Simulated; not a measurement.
# Pb2SO (model structure): convergence and level of theory in optics, part 2 of 2

Settings are changed, step by step, from a base run on Pb2SO (model structure). The cell was made here by substitution or stacking, whether or not such a phase is known. It was built so: 1 of the 2 S atoms of the cell replaced by O in the Cmcm structure of PbS.

DFT, PBE, plane-wave PAW, default files, scalar-relativistic, independent-particle optical response without local fields.

So far, electronic dielectric constant ε∞, mean over x, y and z (by symmetry where fewer were run): step 3 (spectrum) 14.8.

## 6. Functional r2SCAN (continued)

Level of this step: DFT, r2SCAN, plane-wave PAW, default files, scalar-relativistic, independent-particle optical response without local fields.

The runs together, line E ∥ x. Im ε, E ∥ x against photon energy; read off at these points:

```tsv
photon energy (eV)	base run	functional r2SCAN
0.0	0	0
1.0	8.18	2.06
1.2	12.7	5.38
1.4	9.60	9.58
2.0	8.88	3.80
3.0	18.3	11.5
3.5	16.1	16.9
4.0	11.6	15.1
5.0	8.34	7.72
6.0	4.10	5.40
7.0	2.10	2.37
8.0	2.33	1.89
9.0	2.84	2.56
10.0	2.90	2.86
11.0	1.87	2.17
12.0	1.44	1.76
13.0	0.836	1.06
14.0	0.597	0.771
15.0	0.420	0.497
16.0	0.359	0.413
17.0	0.343	0.348
18.0	0.445	0.353
19.0	0.566	0.448
20.0	0.632	0.562
21.0	0.757	0.610
22.0	0.606	0.748
23.0	0.355	0.605
24.0	0.229	0.357
25.0	0.220	0.228
26.0	0.230	0.214
27.0	0.263	0.219
28.0	0.272	0.243
29.0	0.286	0.277
30.0	0.312	0.254
31.0	0.363	0.315
32.0	0.399	0.333
33.0	0.371	0.365
34.0	0.415	0.376
35.0	0.437	0.419
36.0	0.420	-
```

ε∞ goes from 14.8 to 11.8, the least direct gap goes from 0.831 to 1.06 eV, the onset goes from 0.831 to 1.06 eV and the main peak goes from 3.11 to 3.49 eV, at 1.7 times the base run's time.

## 7. Sum at the mesh points, shifted, 8×8×8

How good is the plain sum over mesh points?

This step: DFT, PBE, plane-wave PAW, default files, scalar-relativistic, independent-particle optical response without local fields.

Input file input.yaml:

```yaml
crystal:
  lattice:
    - [2.0001379419, -5.8956615175, 0.0]
    - [2.0001379419, 5.8956615175, 0.0]
    - [0.0, 0.0, 4.0628773748]
  atoms:
    - { symbol: Pb, position: [0.1458687414, 0.8541312586, 0.25] }
    - { symbol: Pb, position: [0.8719513131, 0.1280486869, 0.75] }
    - { symbol: S, position: [0.6458543558, 0.3541456442, 0.75] }
    - { symbol: O, position: [0.3363255898, 0.6636744102, 0.25] }
kpoints:
  mp_grid: { grid: [6, 6, 6] }
scf:
  occupations: { method: fixed }
hamiltonian:
  xc: pbe
  pseudopotentials: { kind: paw }
output:
  optics:
    e_range: [0, 40]
    de: 0.05
    sigma: 0.15
    nscf_kmesh: { grid: [8, 8, 8], shift: [0.5, 0.5, 0.5] }
    kdotp_interpolation: "off"
    bands: auto
```

Run with:

```bash
$ dft run input.yaml --threads 2 --pin off --max-ram 5120MiB --backend cpu --events-out ev --progress --plain --runs-dir out
```

Numbers of over 12 decimals in the logs are rounded to 6 here.

The program printed:

```text
[...]
Crystal: 4 atoms, lattice volume = 95.820 Å³
Basis set: ecut = 420 eV, 1877 PW (Γ)
Bands: 24, of which v1, the nominal top of the filled ones, is band 20 counted from 1 (19 counted from 0)
[...]
k-points: 52 of 216 (time reversal used)
[...]
SCF 1 converged in 10 iterations: F = -25282.252169 eV  dr2 = 8.02e-12
[...]
SCF converged after 10 iterations
Free energy (F): -25282.252169 eV
[...]
Fermi energy:    8.103533 eV
[...]
(head of the table of spectra)
# eps_inf(xx yy zz) = 15.866958 11.153994 18.088899
# eps_inf_bands = all
# eps_inf_summed_bands(xx yy zz) = 15.834755 11.122600 18.056781
# eps_inf_completed(xx yy zz) = 15.866958 11.153994 18.088899
# k_sum = mesh_points (output.optics.kdotp_interpolation: off)
# eps_inf_relative_error = 0.0267
# f_sum_n_eff(xx yy zz) = 40.788118 40.744161 40.814228 of n_electrons = 40.000000
# f_sum_n_eff_momentum_only(xx yy zz) = 26.032977 26.000685 26.026801
# n_bands = 94
# n_bands_set_by = photon_energy
# valid_up_to_ev = 40.920717
# evaluated_top_ev = 60.650000
# all_electron_strengths = true
# band_completion = completed
# lanczos_steps = 5
# wanted_up_to_ev = 31.305970
```

It took 27 s on 2 threads of AMD EPYC 9R45, shared host; peak memory 0.9 GiB; 52 s of CPU time.

Numbers from this step:

* electronic dielectric constant ε∞, mean over x, y and z (by symmetry where fewer were run): 15.04
* centre of weight of the strongest loss peak in the window: 14.75 eV
* least direct gap on the mesh: 0.9400 eV
* bands summed: 94
* spectra valid up to: 40.92 eV
* electrons in the f-sum: 40.79

The sum runs over mesh points 0.21 Å⁻¹ apart with no interpolation, so peaks are partly noise of the mesh and static values carry its error.

The runs together, line E ∥ x. Table of Im ε, E ∥ x by photon energy; read off at these points:

```tsv
photon energy (eV)	base run	sum at the mesh points, shifted, 8×8×8
0.0	0	0
1.2	12.7	16.5
2.0	8.88	8.35
3.0	18.3	27.9
3.1	19.1	24.4
4.0	11.6	11.1
6.0	4.10	4.49
8.0	2.33	3.27
10.0	2.90	3.19
12.0	1.44	1.33
14.0	0.597	0.577
16.0	0.359	0.397
18.0	0.445	0.450
20.0	0.632	0.623
22.0	0.606	0.569
24.0	0.229	0.248
26.0	0.230	0.215
28.0	0.272	0.242
30.0	0.312	0.288
32.0	0.399	0.388
34.0	0.415	0.424
36.0	0.420	-
```

ε∞ goes from 14.8 to 15.0, the least direct gap goes from 0.831 to 0.940 eV and the centre of weight of the strongest loss peak hardly moves (14.76 to 14.75 eV), in 16 % of the base run's time.

## 8. Runs side by side

Times are for 2 threads of AMD EPYC 9R45, shared host. The series side by side:

```tsv
no.	run	electronic dielectric constant ε∞, mean over x, y and z (by symmetry where fewer were run)	least direct gap on the mesh (eV)	time	memory (GiB)
1	spectrum	14.76	0.8309	2.8 min	2.3
2	all-electron LAPW (k not converged)	14.52	0.7885	4.8 min	2.4
3	spin-orbit coupling	18.30	0.5080	9.6 min	3.5
4	functional r2SCAN	11.80	1.057	4.8 min	2.9
5	sum at the mesh points, shifted, 8×8×8 (k not converged)	15.04	0.9400	27 s	0.90
```

## 9. Results

| Quantity | Value |
| --- | --- |
| electronic dielectric constant ε∞, mean over x, y and z (by symmetry where fewer were run) (independent particles) | 14.8 |
| absorption onset, first axis (α over 10⁴ cm⁻¹, or the direct gap if that lies higher) | 0.831 eV |
| main peak of Im epsilon, first axis | 3.11 eV |
| centre of weight of the strongest loss peak in the window, first axis | 14.8 eV |
| photocurrent from vertical transitions in a film 500 nm thick on a perfect mirror (two passes), AM1.5G, no front reflection, all carriers collected | 52.7 mA/cm² |

**Reading.** ε∞ moves most in “spin-orbit coupling” (+24 %), “functional r2SCAN” (-20 %) and “sum at the mesh points, shifted, 8×8×8” (+2 %). Lines 0.15 eV wide carry a tail of absorption under the direct gap, past the threshold already at 0.69 eV. Across the runs of step 8 the electronic dielectric constant ε∞, mean over x, y and z (by symmetry where fewer were run) runs from 11.8 (functional r2SCAN) to 18.3 (spin-orbit coupling), while the wall time spans a factor of 22. Excitons and phonon-assisted transitions are missing, and so are local fields; PBE gaps are as a rule too small, which pulls the onset down and ε∞ up, while the missing spin-orbit coupling works the other way with such heavy atoms. In the base run ε includes the program's bounded estimate of what the bands above those summed add. Spin-orbit coupling is left out of the base run although heavy atoms are present. The cell grew by 12 % in the relaxation, which can come from the guessed start or, where layers or molecules are weakly bound, from the missing dispersion term; a larger cell lowers ε.

[Logs are printed without paths, hosts, clocks, repeated set-up lines and the standing remarks that a program may print on its own settings, such as how far it seeks lower states.]

[Hosts, paths, dates, database ids (printed as entryN), source tags and the programs' standing remarks are cut or masked in the printed files.]
